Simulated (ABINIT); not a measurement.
# SrNiF6 (R-3m): one start, several treatments of the self-energy, part 2 of 2

Aim: compare treatments of exchange, screening and correlation for the gap of SrNiF6 (R-3m).

ABINIT 10.8.3; LDA and many-body steps on it, plane waves. Known limits of the many-body steps: not at the basis limit; no spin polarisation; d states lean on the start; no spin-orbit coupling; coarse k mesh.

So far. Step 5 (G0W0, von der Linden-Horsch plasmon pole): Against G0W0 in ABINIT (2×2×2 mesh, 98 bands, screening to 114.3 eV, Godby-Needs plasmon pole), the gap moves by +0.553 eV. Step 6 (G0W0, Hybertsen-Louie plasmon pole): Against G0W0 in ABINIT (2×2×2 mesh, 98 bands, screening to 114.3 eV, Godby-Needs plasmon pole), the gap moves by +2.003 eV.

### Step 7. One-shot COHSEX

This step: one-shot COHSEX on LDA, plane waves, norm-conserving pseudopotentials.

Input file run.abi:

```
acell 3*1.0 Angstrom
rprim 
  3.536999999979 2.042087902112 2.218666666700
  -3.536999999979 2.042087902112 2.218666666700
  -0.000000000000 -4.084175804224 2.218666666700
ntypat 3
znucl 38 28 9
natom 8
typat 1 2 3 3 3 3 3 3
xred 
  0.500000000000 0.500000000000 0.500000000000
  0.000000000000 0.000000000000 0.000000000000
  0.276000000000 0.916000000000 0.276000000000
  0.276000000000 0.276000000000 0.916000000000
  0.916000000000 0.276000000000 0.276000000000
  0.724000000000 0.084000000000 0.724000000000
  0.084000000000 0.724000000000 0.724000000000
  0.724000000000 0.724000000000 0.084000000000
pp_dirpath "pseudos"
pseudos "Sr.upf, Ni.upf, F.upf"
ecut 45
ngkpt 2 2 2
nshiftk 1
shiftk 0 0 0
kptopt 1
chksymbreak 0
istwfk *1
occopt 1
irdwfk 1
optdriver 4
nband 98
gwcalctyp 7
ecutsigx 45
symsigma 1
nkptgw 2
kptgw 
  0.5000000000 0.5000000000 0.0000000000
  0.0000000000 0.0000000000 0.0000000000
bdgw 
  34 37
  34 37
ecuteps 4.2
irdscr 1
indata_prefix "in"
outdata_prefix "out"
tmpdata_prefix "tmp"
```

Launch:

```sh
> OMP_NUM_THREADS=1 mpirun -n 4 abinit run.abi > log
```

Numbers of over 12 decimals in the logs are rounded to 6 here.

The program printed:

```text
.Version 10.8.3 of ABINIT. v10.8.2 released Aug 2026.

 Symmetries : space group R-3 m (#166); Bravais hR (rhombohedral)
[... echo of the input left out ...]
== DATASET  1 ==================================================================
-   mpi_nproc: 4, omp_nthreads: 1 (-1 if OMP is not activated)

--- !DatasetInfo
iteration_state: {dtset: 1, }
dimensions: {natom: 8, nkpt: 4, mband: 98, nsppol: 1, nspinor: 1, nspden: 1, mpw: 9384, }
cutoff_energies: {ecut:  45.0, pawecutdg:  -1.0, }
[...]
Band     E0 <VxcDFT>   SigX SigC(E0)      Z dSigC/dE  Sig(E)    E-E0       E
[...]
36   2.418 -28.617 -23.697  -3.575   1.000   0.000 -27.272   1.346   3.764
       37   2.418 -28.617 -23.697  -3.575   1.000   0.000 -27.272   1.346   3.763

== END DATASET(S) ==============================================================
================================================================================

 -outvars: echo values of variables after computation  --------
           etotal      0.0000000000E+00
            nband          98
             nkpt           4
          spgroup         166
 [... the other variables as echoed above ...]

 Calculation completed.
```

It took 7 s on 4 MPI ranks of Arm Neoverse N1, shared host; peak memory 0.93 GiB.

Numbers from this step:

```yaml
quasiparticle_gap_on_the_points_computed: 4.477 eV
starting_gap_on_the_mesh: 0.9919 eV
k_of_the_valence_top: 0.5, 0.5, 0
k_of_the_conduction_bottom: 0.5, 0.5, 0
least_direct_quasiparticle_gap_on_the_computed_points: 4.477 eV
```

Against G0W0 in ABINIT (2×2×2 mesh, 98 bands, screening to 114.3 eV, Godby-Needs plasmon pole), the gap moves by +1.001 eV.

### Step 8. One-shot Hartree-Fock

This step: one-shot Hartree-Fock on LDA, plane waves, norm-conserving pseudopotentials.

run.abi, as its differences from that of step 7:

```diff
@@ -30,4 +30,4 @@
 optdriver 4
-nband 98
-gwcalctyp 7
+nband 39
+gwcalctyp 5
 ecutsigx 45
@@ -41,4 +41,4 @@
   34 37
-ecuteps 4.2
-irdscr 1
+ixc_sigma 40
+fftgw 31
 indata_prefix "in"
```

The program printed:

```text
.Version 10.8.3 of ABINIT. v10.8.2 released Aug 2026.

 Symmetries : space group R-3 m (#166); Bravais hR (rhombohedral)
[... echo of the input left out ...]
== DATASET  1 ==================================================================
-   mpi_nproc: 4, omp_nthreads: 1 (-1 if OMP is not activated)

--- !DatasetInfo
iteration_state: {dtset: 1, }
dimensions: {natom: 8, nkpt: 4, mband: 39, nsppol: 1, nspinor: 1, nspden: 1, mpw: 9384, }
cutoff_energies: {ecut:  45.0, pawecutdg:  -1.0, }
[...]
Band     E0 <VxcDFT>   SigX SigC(E0)      Z dSigC/dE  Sig(E)    E-E0       E
[...]
36   2.418 -28.617 -23.697   0.000   1.000   0.000 -23.697   4.921   7.338
       37   2.418 -28.617 -23.697   0.000   1.000   0.000 -23.697   4.921   7.338

== END DATASET(S) ==============================================================
================================================================================

 -outvars: echo values of variables after computation  --------
           etotal      0.0000000000E+00
            nband          39
             nkpt           4
          spgroup         166
 [... the other variables as echoed above ...]

 Calculation completed.
```

Wall time 6.4 s (4 MPI ranks); peak memory 0.87 GiB.

This step gave:

```yaml
quasiparticle_gap_on_the_points_computed: 14.24 eV
starting_gap_on_the_mesh: 0.9919 eV
k_of_the_valence_top: 0, 0, 0
k_of_the_conduction_bottom: 0.5, 0.5, 0
least_direct_quasiparticle_gap_on_the_computed_points: 14.27 eV
```

Against G0W0 in ABINIT (2×2×2 mesh, 98 bands, screening to 114.3 eV, Godby-Needs plasmon pole), the gap moves by +10.766 eV.

### Step 9. The runs together

Times are wall times on 4 MPI ranks of Arm Neoverse N1, shared host, good to a factor of about two. A run's time includes the screening step that it read.

```
                                     run   mesh  bands  screening cutoff (eV)  DFT gap (eV)  gap on the mesh (eV)  direct (eV)  ε∞ used   time
          G0W0, Godby-Needs plasmon pole  2×2×2     98                  114.3         0.992                 3.476        3.476     3.67   64 s
G0W0, von der Linden-Horsch plasmon pole  2×2×2     98                  114.3         0.992                 4.029        4.030     3.67   61 s
      G0W0, Hybertsen-Louie plasmon pole  2×2×2     98                  114.3         0.992                 5.479        5.479     3.67   64 s
                         one-shot COHSEX  2×2×2     98                  114.3         0.992                 4.477        4.477     3.67   58 s
                   one-shot Hartree-Fock  2×2×2      -                      -         0.992                14.242       14.272        -  6.4 s
```

### Step 10. What came out

```
G0W0, Godby-Needs plasmon pole           : 3.476 eV
G0W0, von der Linden-Horsch plasmon pole : 4.029 eV
G0W0, Hybertsen-Louie plasmon pole       : 5.479 eV
one-shot COHSEX                          : 4.477 eV
one-shot Hartree-Fock                    : 14.242 eV
known limits                             : not at the basis limit; no spin polarisation; d states lean on the start; no spin-orbit coupling; coarse k mesh
```

What this shows: G0W0, von der Linden-Horsch plasmon pole: +0.553 eV against G0W0, Godby-Needs plasmon pole. G0W0, Hybertsen-Louie plasmon pole: +2.003 eV against G0W0, Godby-Needs plasmon pole. One-shot COHSEX: +1.001 eV against G0W0, Godby-Needs plasmon pole. One-shot Hartree-Fock: +10.766 eV against G0W0, Godby-Needs plasmon pole. Bare exchange alone opens the gap to 14.24 eV; against G0W0, correlation takes back 10.77 eV. Bands and cutoff are finite, so the gap is not at the basis limit. The miss can reach some tenths of an eV and take either sign; the mesh is an error of its own. In the G0W0 runs levels were corrected at 2 k points alone, so a gap called «on the mesh» is the least over those, and an edge elsewhere would be missed. The 2×2×2 mesh is coarse for this cell, which bears on the long-range parts of exchange and screening. The runs have no spin polarisation. For a closed low-spin shell that is the natural state; where a d or f shell is open it is a constraint, and the gap is then not the crystal's own. With d states at the gap, one-shot GW leans hard on its start. The many-body steps are scalar-relativistic: spin-orbit coupling is not in them.

[Paths, hosts, dates, memory and timing lines, banners, echoed tables and standing remarks are left out of the program output.]

[Logs are printed without paths, hosts, clocks, repeated set-up lines and the standing remarks that a program may print on its own settings, such as how far it seeks lower states.]

[Runs of the session that timed out or met a known fault of the program may be left out.]

[Hosts, paths, dates, database ids (printed as entryN), source tags and the programs' standing remarks are cut or masked in the printed files.]

[G0W0 gaps are taken among the corrected bands and points alone; a level outside them can change the order at an edge.]

[Where the unnamed code stands beside ABINIT at settings called matched, ABINIT's density can come from a denser mesh and the files from another edition; pairs whose starting gaps differed by over 0.03 eV were left out, so agreement reads better than it is.]
